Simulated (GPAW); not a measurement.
# Ca3GeO (Pm-3m): the O K absorption edge

Aim: the dependence of the O K near-edge features of Ca3GeO (Pm-3m) on volume.

Method: X-ray absorption from dipole matrix elements to empty bands, plane-wave PAW LDA, in GPAW 26.7.0.

## (1) The structure

The structure is cubic, space group Pm-3m (No. 221). The conventional cell has a = 4.728 Å, b = 4.728 Å, c = 4.728 Å, α = 90.00°, β = 90.00°, γ = 90.00°. Ge has 12 Ca at 3.34 Å nearest. Nearest to Ca lie 2 O at 2.36 Å. O has 6 Ca at 2.36 Å nearest. Farther neighbours and most contacts between anions are not listed.

Structure file:

```cif
data_structure
_symmetry_space_group_name_H-M 'P 1'
_symmetry_Int_Tables_number 1
_cell_length_a 4.7280
_cell_length_b 4.7280
_cell_length_c 4.7280
_cell_angle_alpha 90.000
_cell_angle_beta 90.000
_cell_angle_gamma 90.000
_cell_volume 105.69
loop_
_atom_site_label
_atom_site_type_symbol
_atom_site_fract_x
_atom_site_fract_y
_atom_site_fract_z
_atom_site_occupancy
Ge1 Ge 0.00000 0.00000 0.00000 1
Ca2 Ca 0.50000 0.00000 0.50000 1
Ca3 Ca 0.00000 0.50000 0.50000 1
Ca4 Ca 0.50000 0.50000 0.00000 1
O5 O 0.50000 0.50000 0.50000 1
```

## (2) The field without a hole

The ground state comes first: it tells whether the system has a gap, which decides how the excited electron is treated.

Input file scf.py:

```python
import numpy as np
from ase import Atoms
from ase.parallel import parprint, paropen
from gpaw import GPAW, PW, FermiDirac, Mixer, MixerDif, setup_paths
from gpaw.test import gen
setup_paths.insert(0, '.')
gen('O', name='nch1s', xcname='LDA', corehole=(1, 0, 0), write_xml=True)
from gpaw.mpi import world
world.barrier()

atoms = Atoms('GeCa3O',
    cell=[[4.728, 0, 0],
     [0, 4.728, 0],
     [0, 0, 4.728]],
    scaled_positions=[[0, 0, 0],
     [0.5, 0, 0.5],
     [0, 0.5, 0.5],
     [0.5, 0.5, 0],
     [0.5, 0.5, 0.5]],
    pbc=True)
atoms.calc = calc = GPAW(legacy_gpaw=True, mode=PW(500), xc='LDA', setups={4: 'nch1s'},
    kpts={'size': (5, 5, 5), 'gamma': True}, occupations=FermiDirac(0.05),
    charge=0, mixer=Mixer(0.1, 5, 50), maxiter=150,
    convergence={'density': 0.0001}, txt='scf.txt')
energy = atoms.get_potential_energy() + calc.get_reference_energy()
ef = calc.get_fermi_level()
out = dict(energy=energy, fermi=ef, forces=atoms.get_forces().tolist())
parprint(f'all-electron energy {energy:.4f} eV, Fermi level {ef:.4f} eV')
ev = np.array([[calc.get_eigenvalues(k, s) for k in range(len(calc.get_ibz_k_points()))] for s in range(calc.get_number_of_spins())])
out['homo'], out['lumo'], out['counts'] = ev[ev < ef].max(), ev[ev > ef].min(), sorted(set((ev < ef).sum((0, 2)).tolist()))
out['filled'] = (ev[:, 0] < ef).sum(1).tolist()
import json
with paropen('out.json', 'w') as f:
    json.dump(out, f)
```

Started as:

```bash
$ OMP_NUM_THREADS=1 mpirun -n 2 gpaw python scf.py
```

Numbers of over 12 decimals in the logs are rounded to 6 here.

The program printed:

```text
Input parameters:
  convergence: {density: 0.0001}
  kpts: {gamma: True,
         size: (5, 5, 5)}
  maxiter: 150
  mixer: {backend: pulay,
          beta: 0.1,
          method: separate,
          nmaxold: 5,
          weight: 50}
  mode: {ecut: 500.0,
         name: pw}
  occupations: {fixmagmom: False,
                name: fermi-dirac,
                width: 0.05}
  setups: {4: nch1s}

Initialize ...

[... PAW data sets ...]

Reference energy: -114444.964346  # eV

Spin-paired calculation

[... convergence settings ...]
Symmetries present (total): 48
  [... symmetry matrices ...]

125 k-points: 5 x 5 x 5 Monkhorst-Pack grid
10 k-points in the irreducible part of the Brillouin zone
       k-points in crystal coordinates                weights
   0:     0.00000000    0.00000000    0.00000000          1/125
   1:     0.20000000    0.00000000    0.00000000          6/125
   2:     0.20000000    0.20000000    0.00000000         12/125
   3:     0.20000000    0.20000000    0.20000000          8/125
   4:     0.40000000    0.00000000    0.00000000          6/125
   5:     0.40000000    0.20000000    0.00000000         24/125
   6:     0.40000000    0.20000000    0.20000000         24/125
   7:     0.40000000    0.40000000    0.00000000         12/125
   8:     0.40000000    0.40000000    0.20000000         24/125
   9:     0.40000000    0.40000000    0.40000000          8/125

Wave functions: Plane wave expansion
  Cutoff energy: 500.000 eV
  Number of coefficients (min, max): 2668, 2721
  Pulay-stress correction: 0.000000 eV/Ang^3 (de/decut=0.000000)
  Using FFTW library
  Wavefunction extrapolation:
    Improved wavefunction reuse through dual PAW basis

Occupation numbers: Fermi-Dirac:
  width: 0.0500  # eV

Eigensolver
   Davidson(niter=2)

Densities:
  Coarse grid: 25*25*25 grid
  Fine grid: 50*50*50 grid
  Total Charge: 0.000000

Density mixing:
  Method: separate
  Backend: pulay
  Linear mixing parameter: 0.1
  old densities: 5
  Width of damping distribution: 1.1
  Damping of long wavelength oscillations: 50

[... Hamiltonian set-up ...]
Number of atoms: 5
Number of atomic orbitals: 23
Number of bands in calculation: 23
Number of valence electrons: 40
Bands to converge: occupied

... initialized

Initializing position-dependent things.

Density initialized from atomic densities
Creating initial wave functions:
  23 bands from LCAO basis set

Positions:
   0 Ge     0.000000    0.000000    0.000000    ( 0.0000,  0.0000,  0.0000)
   1 Ca     2.364000    0.000000    2.364000    ( 0.0000,  0.0000,  0.0000)
   2 Ca     0.000000    2.364000    2.364000    ( 0.0000,  0.0000,  0.0000)
   3 Ca     2.364000    2.364000    0.000000    ( 0.0000,  0.0000,  0.0000)
   4 O      2.364000    2.364000    2.364000    ( 0.0000,  0.0000,  0.0000)

Unit cell:
           periodic     x           y           z      points  spacing
  1. axis:    yes    4.728000    0.000000    0.000000    25     0.1891
  2. axis:    yes    0.000000    4.728000    0.000000    25     0.1891
  3. axis:    yes    0.000000    0.000000    4.728000    25     0.1891

  Lengths:   4.728000   4.728000   4.728000
  Angles:   90.000000  90.000000  90.000000

Effective grid spacing dv^(1/3) = 0.1891

iter:   1   -26.851476
iter:   2   -26.404470   -0.47  -1.07
iter:   3   -26.026412   -0.73  -1.21
iter:   4   -26.064180   -1.44  -1.41
iter:   5   -26.058311   -2.23  -1.53
iter:   6   -26.058096c  -2.18  -2.15
iter:   7   -26.060332c  -3.14  -2.54
iter:   8   -26.056115c  -3.55  -2.46
iter:   9   -26.053756c  -3.54  -2.67
iter:  10   -26.053851c  -4.37  -3.06
iter:  11   -26.053871c  -4.73  -3.12
iter:  12   -26.053926c  -4.52  -3.48
iter:  13   -26.053889c  -5.36  -3.32
iter:  14   -26.053868c  -5.65  -3.55
iter:  15   -26.053853c  -5.44  -3.73
iter:  16   -26.053854c  -6.15  -4.37c
iter:  17   -26.053854c  -6.65  -4.40c
iter:  18   -26.053854c  -6.79  -4.44c
iter:  19   -26.053854c  -7.31  -4.28c
iter:  20   -26.053855c  -6.79  -4.59c
iter:  21   -26.053854c  -7.24  -4.50c
iter:  22   -26.053854c  -7.92c -4.82c

Converged after 22 iterations.

Dipole moment: (-0.000000, -0.000000, -0.000000) |e|*Ang

Energy contributions relative to reference atoms: (reference = -114444.964346)

Kinetic:        +14.952528
Potential:       -5.171633
External:        +0.000000
XC:             -33.962337
Entropy (-ST):   -0.002741
Local:           -1.871041
SIC:             +0.000000
--------------------------
Free energy:    -26.055224
Extrapolated:   -26.053854

Showing only first 2 kpts
 Kpt  Band  Eigenvalues  Occupancy
  0    18      6.17190    1.55906
  0    19      6.24233    0.92731
  0    20      6.24233    0.92731
  0    21      6.24233    0.92731

  1    18      5.73864    1.99990
  1    19      5.73864    1.99990
  1    20      6.47352    0.01683
  1    21      6.97103    0.00000

Fermi level: 6.23505

No gap
No difference between direct/indirect transitions

Forces in eV/Ang:
  0 Ge   -0.00000   -0.00000   -0.00000
  1 Ca    0.00000    0.00000    0.00000
  2 Ca    0.00000    0.00000    0.00000
  3 Ca    0.00000    0.00000    0.00000
  4 O     0.00000    0.00000    0.00000
Scalar-relativistic atomic LDA calculation for O (Oxygen, Z=8)
Core hole in 1s state (1s occupation: 2.0)
300 radial gridpoints.
|------------------------------------------------|
|------------------------------------------------|
[... the atom generator's iteration count ...]

Energy contributions:
-------------------------
Kinetic:      +74.266897
XC:            -7.772280
Potential:   -141.018865
-------------------------
Total:        -74.524248

state      eigenvalue         ekin         rmax
-----------------------------------------------
1s^2.0 :   -18.772897    28.821965        0.130
2s^2.0 :    -0.872866     3.204810        0.874
2p^4.0 :    -0.337925     2.553337        0.813
-----------------------------------------------
(units: Bohr and Hartree)

Generating PAW setup
Kinetic energy of the core from tauc = 57.689706
Cutoffs:
rc(s)=1.300
rc(p)=1.130
rc(d)=1.170
rc(vbar)=1.300
rc(comp)=1.260
rc(nct)=1.300

Kinetic energy of the core states: 57.643930
Charge: 0.0
Core electrons: 2.0
Valence electrons: 6.0
Pseudo-core charge: 0.000776
Shape function alpha=6.299
Pseudo-electron charge 5.666261
state    eigenvalue         norm
--------------------------------
2s(2) :    -0.872866     1.079797
*s    :     0.127134
2p(4) :    -0.337925     0.876472
*p    :     0.662075
*d    :     0.000000
--------------------------------

Diagonalizing with gridspacing h=0.050

state   all-electron     PAW
-------------------------------
2s:      -0.872866    -0.873954
2p:      -0.337925    -0.341740
*d:                    0.050276
*f:                    0.077289
-------------------------------
all-electron energy -114471.0182 eV, Fermi level 6.2350 eV
```

It took 11 s on 2 MPI ranks of Arm Neoverse V1, shared host; peak memory 0.19 GiB.

The mesh shows no gap, so the system is treated as a metal and the core electron is put at the Fermi level (neutral cell).

## (3) Reference energy of the supercell

The photon energy needs a difference of total energies, so the cell and mesh of the coming hole run are first run without a hole.

Edit scf.py of step 2 so:

```diff
@@ -10,14 +10,19 @@
 
-atoms = Atoms('GeCa3O',
-    cell=[[4.728, 0, 0],
-     [0, 4.728, 0],
-     [0, 0, 4.728]],
+atoms = Atoms('Ge2Ca6O2',
+    cell=[[4.728, 0, 4.728],
+     [0, 4.728, 4.728],
+     [-4.728, 0, 4.728]],
     scaled_positions=[[0, 0, 0],
      [0.5, 0, 0.5],
+     [0.5, 0, 0],
+     [0, 0, 0.5],
+     [0, 0.5, 0],
+     [0.5, 0.5, 0.5],
      [0, 0.5, 0.5],
      [0.5, 0.5, 0],
-     [0.5, 0.5, 0.5]],
+     [0.25, 0.5, 0.75],
+     [0.75, 0.5, 0.25]],
     pbc=True)
-atoms.calc = calc = GPAW(legacy_gpaw=True, mode=PW(500), xc='LDA', setups={4: 'nch1s'},
-    kpts={'size': (5, 5, 5), 'gamma': True}, occupations=FermiDirac(0.05),
+atoms.calc = calc = GPAW(legacy_gpaw=True, mode=PW(500), xc='LDA', setups={8: 'nch1s'},
+    kpts={'size': (4, 4, 4), 'gamma': True}, occupations=FermiDirac(0.1),
     charge=0, mixer=Mixer(0.1, 5, 50), maxiter=150,
```

The program printed:

```text
Input parameters:
  convergence: {density: 0.0001}
  kpts: {gamma: True,
         size: (4, 4, 4)}
  maxiter: 150
  mixer: {backend: pulay,
          beta: 0.1,
          method: separate,
          nmaxold: 5,
          weight: 50}
  mode: {ecut: 500.0,
         name: pw}
  occupations: {fixmagmom: False,
                name: fermi-dirac,
                width: 0.1}
  setups: {8: nch1s}

Initialize ...

[...]
2s(2) :    -0.872866     1.079797
*s    :     0.127134
2p(4) :    -0.337925     0.876472
*p    :     0.662075
*d    :     0.000000
--------------------------------

Diagonalizing with gridspacing h=0.050

state   all-electron     PAW
-------------------------------
2s:      -0.872866    -0.873954
2p:      -0.337925    -0.341740
*d:                    0.050276
*f:                    0.077289
-------------------------------
all-electron energy -228942.0753 eV, Fermi level 6.2442 eV
[key lines of the parts left out:]
Converged after 24 iterations.
Dipole moment: (-0.000000, -0.000000, -0.000000) |e|*Ang
Free energy:    -52.153507
Fermi level: 6.24419
```

Elapsed: 48 s, on 2 MPI ranks; peak memory 0.27 GiB; 95 s of CPU time.

Reference energy: -228942.075 eV with the cores included.

(Part 1 of 3 ends here.)

[Banner, clock and machine lines of the logs are left out without a mark of their own.]

[Logs are printed without paths, hosts, clocks, repeated set-up lines and the standing remarks that a program may print on its own settings, such as how far it seeks lower states.]

[Hosts, paths, dates, database ids (printed as entryN), source tags and the programs' standing remarks are cut or masked in the printed files.]

[Lists of maxima count a maximum above −3 eV only where it reaches 4 % of the highest in the window and stands out from its surroundings by 2 % of it (1.5 % where it reaches 55 %); shoulders and weaker maxima are passed over, and of the rest the first, up to two pre-edge ones and the few strongest are named.]
